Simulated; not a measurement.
## The energy per atom of LaF3 (P-3c1)

Wanted: LaF3 (P-3c1) at rest, in the settings of the defect cells.

Method: plane-wave PAW DFT, PBEsol; relaxation of a reference phase for chemical potentials; PAW set soft_1.

## (1) Starting point

The structure is trigonal, space group P-3c1 (No. 165). The conventional cell has a = 7.167 Å, b = 7.167 Å, c = 7.332 Å, α = 90.00°, β = 90.00°, γ = 120.00°. La has 11 F at 2.41 to 3.01 Å nearest. Nearest to F lie 3 La at 2.45 Å. F has 3 La at 2.41 Å nearest. Nearest to F lie 4 La at 2.45 to 3.01 Å. Farther neighbours and most contacts between anions are not listed.

## (2) Reference phase

Cell and atoms are relaxed together, until forces and stress fall under their thresholds.

Input file pbesol/input.yaml:

```yaml
crystal:
  lattice:
    - [7.1672004, 0.0, 0.0]
    - [-3.5836002, 6.2069776, 0.0]
    - [0.0, 0.0, 7.3317556]
  atoms:
    - { symbol: La, position: [0.34180189, 0.34180189, 0.75] }
    - { symbol: La, position: [0.0, 0.65819811, 0.75] }
    - { symbol: La, position: [0.65819811, 0.0, 0.75] }
    - { symbol: La, position: [0.65819811, 0.65819811, 0.25] }
    - { symbol: La, position: [0.0, 0.34180189, 0.25] }
    - { symbol: La, position: [0.34180189, 0.0, 0.25] }
    - { symbol: F, position: [0.0, 0.0, 0.75] }
    - { symbol: F, position: [0.0, 0.0, 0.25] }
    - { symbol: F, position: [0.33333333, 0.66666667, 0.81773157] }
    - { symbol: F, position: [0.66666667, 0.33333333, 0.68226843] }
    - { symbol: F, position: [0.66666667, 0.33333333, 0.18226843] }
    - { symbol: F, position: [0.33333333, 0.66666667, 0.31773157] }
    - { symbol: F, position: [0.31185487, 0.94404266, 0.58139909] }
    - { symbol: F, position: [0.05595734, 0.36781221, 0.58139909] }
    - { symbol: F, position: [0.63218779, 0.68814513, 0.58139909] }
    - { symbol: F, position: [0.36781221, 0.05595734, 0.91860091] }
    - { symbol: F, position: [0.68814513, 0.63218779, 0.91860091] }
    - { symbol: F, position: [0.94404266, 0.31185487, 0.91860091] }
    - { symbol: F, position: [0.68814513, 0.05595734, 0.41860091] }
    - { symbol: F, position: [0.94404266, 0.63218779, 0.41860091] }
    - { symbol: F, position: [0.36781221, 0.31185487, 0.41860091] }
    - { symbol: F, position: [0.63218779, 0.94404266, 0.08139909] }
    - { symbol: F, position: [0.31185487, 0.36781221, 0.08139909] }
    - { symbol: F, position: [0.05595734, 0.68814513, 0.08139909] }
basis:
  ecutwfc: 420
  xc_grid: 2
hamiltonian:
  xc: pbesol
  pseudopotentials: { kind: paw, paw: { folder: soft_1 }, xc_functional: pbe }
kpoints:
  mp_grid: { grid: [5, 5, 4] }
scf:
  occupations: { method: fermi_dirac, width: 0.01 }
  max_iter: 150
output:
  forces: true
  stress: true
relax:
  f_tol: 0.01
  max_steps: 60
  cell: {}
checkpoint:
  write: "../pbesol.run"
  compress: false
  write_wavefunctions: false
  write_every: 100000
```

Launch:

```console
dft run input.yaml --threads 4 --pin off --max-ram 7536MiB --backend cpu --events-out ev --progress --plain --runs-dir out
```

Numbers of over 12 decimals in the logs are rounded to 6 here.

The log of the run:

```text
[... repeated set-up lines and file paths are left out, and long positions are rounded to six places ...]
Engine: dft, aarch64-unknown-linux-gnu
Pseudopotentials: kind: paw
Pseudopotential: La, paw, valence charge 11, recommended cutoff 420 eV (normal), soft_1/La.paw
Pseudopotential: F, paw, valence charge 7, recommended cutoff 420 eV (normal), soft_1/F.paw
Functional definition: PBEsol
  exchange = pbesol_x
  correlation = pbesol_c
Crystal: 24 atoms, lattice volume = 326.165 Å³
Basis set: ecut = 420 eV, 6307 PW (Γ), exchange–correlation on 96×96×100 points (8 copies of the dense FFT grid, shifted against one another)
Bands: 120, of which v1, the nominal top of the filled ones, is band 96 counted from 1 (95 counted from 0)
Symmetry: 12 space group operations
Space group: P-3c1 (ITA 165), of the structure as read, at distance tolerance 6.9e-5 Å
k-points: 17 of 100
Non-local potential: La, projectors of the file, l = 0: 3, l = 1: 2, l = 2: 2, l = 3: 3
Non-local potential: F, projectors of the file, l = 0: 2, l = 1: 2, l = 2: 1
PAW form: soft (Blöchl's): semilocal exchange-correlation on the pseudo side does not see the compensation charge
PAW frozen core: La, regenerated for the run's functional, and the local potential with it (the file was generated under x = pbe(κ = 0.804, μ = 0.219515), c = pbe(β = 0.066725))
PAW frozen core: F, regenerated for the run's functional, and the local potential with it (the file was generated under x = pbe(κ = 0.804, μ = 0.219515), c = pbe(β = 0.066725))
PAW one-centre angular grid: La, 590 points (default); XC on 64 Gauss nodes
PAW one-centre angular grid: F, 110 points (default); XC on 64 Gauss nodes
Initial density: superposition of atomic densities (chi_scale 0.1, normalization cell, long waves kept (reshape's long-wave potential 0.01 eV rms))
Initial wavefunctions: pseudopotential atomic-orbital guess
Functional: x = pbesol(κ = 0.804, μ = 0.123457), c = pbesol(β = 0.046)
SCF iter   1: F=—  HF=-51440.727711 eV  |F-HF|=—  |Δ(HF+E_count)|=         —  Δρ=1.53e-1  dr2=8.10e1  ethr=3.10e-3  ⟨swp⟩=4.1  Hψ=7170  notcnv=0
preconditioner: auto → Resta (q_TF=auto, 2.498 Å⁻¹)  ε∞=8.8  [insulator: Δε(μ)=1.559 eV  Ē_g=9.861 eV  σ=0.010 eV  W_gap=1.00  n_scr=82 (ndim 8)  ℏωp=27.6 eV  f_vac=0.000  D(μ)=0.00/eV (n_scr^D=0)  ε∞_Penn≈8.8]
SCF iter   2: F=—  HF=-51428.743936 eV  |F-HF|=—  |Δ(HF+E_count)|=    1.20e1  Δρ=3.32e-2  dr2=6.66e0  ethr=3.10e-3  ⟨swp⟩=3.0  Hψ=4703  notcnv=0
SCF iter   3: F=—  HF=-51427.275946 eV  |F-HF|=—  |Δ(HF+E_count)|=    1.47e0  Δρ=1.79e-2  dr2=2.38e0  ethr=3.10e-3  ⟨swp⟩=3.4  Hψ=4169  notcnv=0
SCF iter   4: F=—  HF=-51426.502607 eV  |F-HF|=—  |Δ(HF+E_count)|=   7.73e-1  Δρ=7.34e-3  dr2=2.15e-1  ethr=1.24e-3  ⟨swp⟩=6.9  Hψ=5505  notcnv=0
SCF iter   5: F=—  HF=-51426.478237 eV  |F-HF|=—  |Δ(HF+E_count)|=   2.44e-2  Δρ=4.00e-3  dr2=4.26e-2  ethr=1.12e-4  ⟨swp⟩=5.8  Hψ=5184  notcnv=0  defer=41
SCF iter   6: F=—  HF=-51426.479097 eV  |F-HF|=—  |Δ(HF+E_count)|=   8.60e-4  Δρ=8.90e-4  dr2=3.08e-3  ethr=2.22e-5  ⟨swp⟩=5.9  Hψ=5028  notcnv=0  defer=28
SCF iter   7: F=—  HF=-51426.482336 eV  |F-HF|=—  |Δ(HF+E_count)|=   3.24e-3  Δρ=3.02e-4  dr2=3.61e-4  ethr=1.60e-6  ⟨swp⟩=5.1  Hψ=4237  notcnv=0  defer=20
SCF iter   8: F=—  HF=-51426.482541 eV  |F-HF|=—  |Δ(HF+E_count)|=   2.05e-4  Δρ=6.07e-5  dr2=2.48e-5  ethr=1.88e-7  ⟨swp⟩=4.0  Hψ=4014  notcnv=0  defer=8
SCF iter   9: F=—  HF=-51426.482721 eV  |F-HF|=—  |Δ(HF+E_count)|=   1.80e-4  Δρ=1.80e-5  dr2=2.37e-6  ethr=1.29e-8  ⟨swp⟩=2.9  Hψ=3901  notcnv=0  defer=7
SCF iter  10: F=—  HF=-51426.482722 eV  |F-HF|=—  |Δ(HF+E_count)|=   7.48e-7  Δρ=1.35e-5  dr2=5.39e-7  ethr=1.24e-9  ⟨swp⟩=2.6  Hψ=3649  notcnv=0  defer=4
SCF iter  11: F=—  HF=-51426.482722 eV  |F-HF|=—  |Δ(HF+E_count)|=   1.02e-8  Δρ=9.24e-6  dr2=1.90e-7  ethr=2.81e-10  ⟨swp⟩=2.4  Hψ=3671  notcnv=0  defer=3
SCF iter  12: F=-51426.482722 eV  HF=-51426.482722 eV  |F-HF|=8.92e-9  |Δ(HF+E_count)|=   2.63e-8  Δρ=2.85e-6  dr2=2.23e-8  ethr=5.21e-11  ⟨swp⟩=4.0  Hψ=6896  notcnv=0
SCF 1 converged in 12 iterations: F = -51426.482722 eV  dr2 = 2.23e-8
  greatest PAW one-centre occupation: 0.973 electrons in one spin orbital (limit 2), on the La atom at site 5 (counted from 0), in its partial waves of l = 0
relax step   1: F+E_penalty+E_count = -51426.48272164 eV  Δ(F+E_penalty+E_count) = +0.000e0 eV  max|allowed force component| = 7.536e-2 eV/Å  Δτ_max = 0.0000 Å  P = -1.789 GPa  Ω = 326.165 Å³  (12 SCF iters, dr2 threshold 1.00e-7 eV, accepted)
[... the SCF cycles and remarks between the steps are left out from here to the last step ...]
relax step   2: F+E_penalty+E_count = -51426.49979362 eV  Δ(F+E_penalty+E_count) = -1.707e-2 eV  max|allowed force component| = 7.108e-2 eV/Å  Δτ_max = 0.0103 Å  P = +2.158 GPa  Ω = 316.862 Å³  energy of the carried Pulay correction = +2.435e-2 eV  (7 SCF iters, dr2 threshold 2.40e-6 eV, rejected (line search))
relax step   3: F+E_penalty+E_count = -51426.52109347 eV  Δ(F+E_penalty+E_count) = -3.837e-2 eV  max|allowed force component| = 1.910e-2 eV/Å  Δτ_max = 0.0087 Å  P = -0.035 GPa  Ω = 322.020 Å³  energy of the carried Pulay correction = +1.076e-2 eV  (10 SCF iters, accepted)
relax step   4: F+E_penalty+E_count = -51426.52151313 eV  Δ(F+E_penalty+E_count) = -4.197e-4 eV  max|allowed force component| = 9.412e-3 eV/Å  Δτ_max = 0.0044 Å  P = -0.003 GPa  Ω = 321.922 Å³  energy of the carried Pulay correction = +1.102e-2 eV  (6 SCF iters, dr2 threshold 2.28e-8 eV, accepted)
relax step   5: F+E_penalty+E_count = -51426.51116618 eV  Δ(F+E_penalty+E_count) = +1.035e-2 eV  max|allowed force component| = 9.447e-3 eV/Å  Δτ_max = 0.0000 Å  P = -0.076 GPa  Ω = 321.922 Å³  stress off target by 8.77e-2 GPa  SCF on the basis re-selected at this cell (its energy is not comparable with the rows above)  (5 SCF iters)
relax step   6: F+E_penalty+E_count = -51426.51178562 eV  Δ(F+E_penalty+E_count) = -6.194e-4 eV  max|allowed force component| = 7.791e-4 eV/Å  Δτ_max = 0.0008 Å  P = -0.001 GPa  Ω = 321.718 Å³  energy of the carried Pulay correction = +5.310e-4 eV  (5 SCF iters, dr2 threshold 1.92e-8 eV, accepted)
iter 1 solved again at ethr=2.31e-8 eV; its pass at ethr=3.10e-3 eV (dr2=4.44e-5 eV) is discarded
SCF iter   1: F=—  HF=-51426.511053 eV  |F-HF|=—  |Δ(HF+E_count)|=         —  Δρ=7.28e-6  dr2=3.48e-8  ethr=2.31e-8  ⟨swp⟩=6.2  Hψ=15372  notcnv=0
SCF iter   2: F=—  HF=-51426.511190 eV  |F-HF|=—  |Δ(HF+E_count)|=   1.37e-4  Δρ=3.36e-6  dr2=1.28e-8  ethr=1.81e-11  ⟨swp⟩=3.1  Hψ=4692  notcnv=0
SCF iter   3: F=—  HF=-51426.511190 eV  |F-HF|=—  |Δ(HF+E_count)|=   9.77e-9  Δρ=1.42e-6  dr2=3.63e-9  ethr=6.66e-12  ⟨swp⟩=2.4  Hψ=3109  notcnv=0
SCF iter   4: F=—  HF=-51426.511190 eV  |F-HF|=—  |Δ(HF+E_count)|=   3.64e-9  Δρ=4.51e-7  dr2=5.36e-10  ethr=1.89e-12  ⟨swp⟩=2.0  Hψ=3167  notcnv=0
SCF iter   5: F=-51426.511190 eV  HF=-51426.511190 eV  |F-HF|=5.09e-11  |Δ(HF+E_count)|=  3.93e-10  Δρ=2.74e-7  dr2=1.78e-10  ethr=1.00e-12  ⟨swp⟩=4.0  Hψ=6900  notcnv=0
SCF 7 converged in 5 iterations: F = -51426.511190 eV  dr2 = 1.78e-10
relax step   7: F+E_penalty+E_count = -51426.51118965 eV  Δ(F+E_penalty+E_count) = +5.960e-4 eV  max|allowed force component| = 7.977e-4 eV/Å  Δτ_max = 0.0000 Å  P = -0.003 GPa  Ω = 321.718 Å³  stress off target by 8.89e-3 GPa  SCF on the basis re-selected at this cell (its energy is not comparable with the rows above)  (5 SCF iters)
basis re-selected at this cell: Δ(F+E_penalty+E_count) = +5.960e-4 eV, ΔP = -0.002 GPa vs the last step (what re-selecting the basis moved, of the pressure what is left beyond the Pulay correction that the steps carried, after the strain that the cell walked [...]
SCF converged after 5 iterations
Free energy (F): -51426.511190 eV
Harris-Foulkes:  -51426.511190 eV  (|F-HF|=5.09e-11)
Internal energy: -51426.511190 eV  (E = F + TS)
E sigma→0 (E₀):  -51426.511190 eV
Fermi energy:    9.223791 eV
--- Per-component energies (eV) ---
  E_band       = -475.228384
  E_kinetic    = 4670.851391
  E_local      = -11091.541232  (includes V_loc(G=0)·N_el)
  E_nonlocal   = 2105.084825
  E_hartree    = 4118.145583
  E_xc         = -2225.197926
  E_vxc        = -2641.466504  (∫ρ·V_xc dr)
  E_paw        = -35537.655945  (= ΣΔE_a)
  E_vpaw       = -1754.460092  (= ΣTr[D̂ρ^β])
  E_aug_tail   = 0.012472  (compensation charges beyond the density's cutoff)
  E_ewald      = -13467.988543
  E_core_change = 1.778185  (= ΣΔE_core)
  E_smearing   = -0.000000  (= −TS)
  E_closure    = -0.000000  (closes the sum)
  Σ components = -51426.511190   (vs F -51426.511190, Δ=0.00e0)
--- Forces (eV/Å), atoms counted from 1 ---
  atom   1  La    -0.00039887    -0.00069086    -0.00000000
  atom   2  La    -0.00039887     0.00069086     0.00000000
  atom   3  La     0.00079774     0.00000000     0.00000000
  atom   4  La     0.00039887     0.00069086     0.00000000
  atom   5  La     0.00039887    -0.00069086    -0.00000000
  atom   6  La    -0.00079774    -0.00000000     0.00000000
  atom   7  F      0.00000000    -0.00000000    -0.00000000
  atom   8  F     -0.00000000     0.00000000     0.00000000
  atom   9  F      0.00000000     0.00000000     0.00050528
  atom  10  F      0.00000000    -0.00000000    -0.00050528
  atom  11  F     -0.00000000     0.00000000    -0.00050528
  atom  12  F     -0.00000000     0.00000000     0.00050528
  atom  13  F      0.00005266    -0.00016036    -0.00042888
  atom  14  F      0.00011254     0.00012579    -0.00042888
  atom  15  F     -0.00016520     0.00003457    -0.00042888
  atom  16  F      0.00005266     0.00016036     0.00042888
  atom  17  F      0.00011254    -0.00012579     0.00042888
  atom  18  F     -0.00016520    -0.00003457     0.00042888
  atom  19  F     -0.00005266     0.00016036     0.00042888
  atom  20  F     -0.00011254    -0.00012579     0.00042888
  atom  21  F      0.00016520    -0.00003457     0.00042888
  atom  22  F     -0.00005266    -0.00016036    -0.00042888
  atom  23  F     -0.00011254     0.00012579    -0.00042888
  atom  24  F      0.00016520     0.00003457    -0.00042888
  max |Σ_I F_I| component: 1.50e-18 eV/Å
--- Stress (GPa, compression-positive) ---
       -0.008892       0.000000      -0.000000
        0.000000      -0.008892      -0.000000
       -0.000000      -0.000000       0.007707
  P = ⅓ Tr σ = -0.0034 GPa (-0.034 kbar)
--- Relaxed structure (5 steps of the walk, 4 accepted, 2 SCFs on fresh bases) ---
  F+E_penalty+E_count = -51426.51118965 eV   max|allowed force component| = 7.977e-4 eV/Å   (the final SCF, on the basis selected at the relaxed cell)
  cell:  # Å, volume = 321.7182 Å³
    - [7.134296, 0, -4.830456823500579e-18]
    - [-3.567148, 6.178482, 2.4152284117502904e-18]
    - [-4.941361612338561e-18, 0, 7.298654]
  atoms:
    - { symbol: La, position: [0.342290, 0.342290, 0.75] }
    - { symbol: La, position: [5.603061681123739e-17, 0.657710, 0.75] }
    - { symbol: La, position: [0.657710, 0, 0.75] }
    - { symbol: La, position: [0.657710, 0.657710, 0.25] }
    - { symbol: La, position: [2.7928730808955435e-17, 0.342290, 0.25] }
    - { symbol: La, position: [0.342290, 0, 0.25] }
    - { symbol: F, position: [0, 0, 0.75] }
    - { symbol: F, position: [0, 0, 0.25] }
    - { symbol: F, position: [0.333333, 0.666667, 0.817115] }
    - { symbol: F, position: [0.666667, 0.333333, 0.682885] }
    - { symbol: F, position: [0.666667, 0.333333, 0.182885] }
    - { symbol: F, position: [0.333333, 0.666667, 0.317115] }
    - { symbol: F, position: [0.311248, 0.942565, 0.581018] }
    - { symbol: F, position: [0.057435, 0.368683, 0.581018] }
    - { symbol: F, position: [0.631317, 0.688752, 0.581018] }
    - { symbol: F, position: [0.368683, 0.057435, 0.918982] }
    - { symbol: F, position: [0.688752, 0.631317, 0.918982] }
    - { symbol: F, position: [0.942565, 0.311248, 0.918982] }
    - { symbol: F, position: [0.688752, 0.057435, 0.418982] }
    - { symbol: F, position: [0.942565, 0.631317, 0.418982] }
    - { symbol: F, position: [0.368683, 0.311248, 0.418982] }
    - { symbol: F, position: [0.631317, 0.942565, 0.081018] }
    - { symbol: F, position: [0.311248, 0.368683, 0.081018] }
    - { symbol: F, position: [0.057435, 0.688752, 0.081018] }
```

The job ended after 82 s (4 threads of Arm Neoverse V1, shared host; peak memory 1.4 GiB; 5.3 min of CPU time).

Step by step:

| step | energy less that of the first step (eV) | largest force component (eV/Å) | pressure (GPa) | volume (Å³) |
| --- | --- | --- | --- | --- |
| 1 | 0.0000 | 0.0754 | -1.79 | 326.17 |
| 2 | -0.0171 | 0.0711 | 2.16 | 316.86 |
| 3 | -0.0384 | 0.0191 | -0.04 | 322.02 |
| 4 | -0.0388 | 0.0094 | 0.00 | 321.92 |
| 5 | -0.0284 | 0.0094 | -0.08 | 321.92 |
| 6 | -0.0291 | 0.0008 | 0.00 | 321.72 |
| 7* | -0.0285 | 0.0008 | 0.00 | 321.72 |

Relaxation steps marked * repeat the geometry before them on a plane-wave basis chosen anew for their cell, so energy and pressure can jump there. The log counts 2 steps on a newly chosen plane-wave basis, not all of them marked here; energy and pressure can jump at such steps. Relaxation step 2 was tried and not accepted.

The run keeps the 12 symmetry operations that it works with, so distortions that break them were not tested.

| conventional cell, symmetrised | before | after | change |
| --- | --- | --- | --- |
| a (Å) | 7.167 | 7.134 | -0.5 % |
| b (Å) | 7.167 | 7.134 | -0.5 % |
| c (Å) | 7.332 | 7.299 | -0.5 % |
| volume (Å³/atom) | 13.59 | 13.40 | -1.4 % |

The relaxed structure:

```xyz
24
Lattice="7.1343 0.0000 0.0000 -3.5671 6.1785 0.0000 0.0000 0.0000 7.2987" Properties=species:S:1:pos:R:3 pbc="T T T"
La    1.2210    2.1148    5.4740
La   -2.3461    4.0636    5.4740
La    4.6923    0.0000    5.4740
La    2.3461    4.0636    1.8247
La   -1.2210    2.1148    1.8247
La    2.4420    0.0000    1.8247
F     0.0000    0.0000    5.4740
F     0.0000    0.0000    1.8247
F     0.0000    4.1190    5.9638
F     3.5671    2.0595    4.9841
F     3.5671    2.0595    1.3348
F     0.0000    4.1190    2.3145
F    -1.1417    5.8236    4.2407
F    -0.9054    2.2779    4.2407
F     2.0471    4.2554    4.2407
F     2.4254    0.3549    6.7073
F     2.6618    3.9006    6.7073
F     5.6143    1.9230    6.7073
F     4.7089    0.3549    3.0580
F     4.4725    3.9006    3.0580
F     1.5200    1.9230    3.0580
F     1.1417    5.8236    0.5913
F     0.9054    2.2779    0.5913
F    -2.0471    4.2554    0.5913
```

Numbers from this step:

* energy per atom on the program's zero: -2142.7713 eV

The relaxation ends with a largest force component of 8.0e-4 eV/Å and a pressure of 0.00 GPa.

## (3) Outcome

* formation energy from La (dhcp) and F (F2 molecule): -4.165 eV/atom
* volume per atom, start and end: 13.59 and 13.40 Å³
* cell vectors at the end, lengths: 7.134, 7.134, 7.299 Å

In words: The cell shrank by 1.4 % in volume. First to last step the energy falls by 0.028 eV, across changes of basis; the largest move, 0.010 Å, is that of F18 and 11 other atoms alike. The energy per atom is on the program's own zero and has a meaning only in differences between runs alike.

[Logs are printed without paths, hosts, clocks, repeated set-up lines and the standing remarks that a program may print on its own settings, such as how far it seeks lower states.]

[Elemental Th, Pa, Ac and Ra were run at their measured lattice, without relaxation.]

[Hosts, paths, dates, database ids (printed as entryN), source tags and the programs' standing remarks are cut or masked in the printed files.]
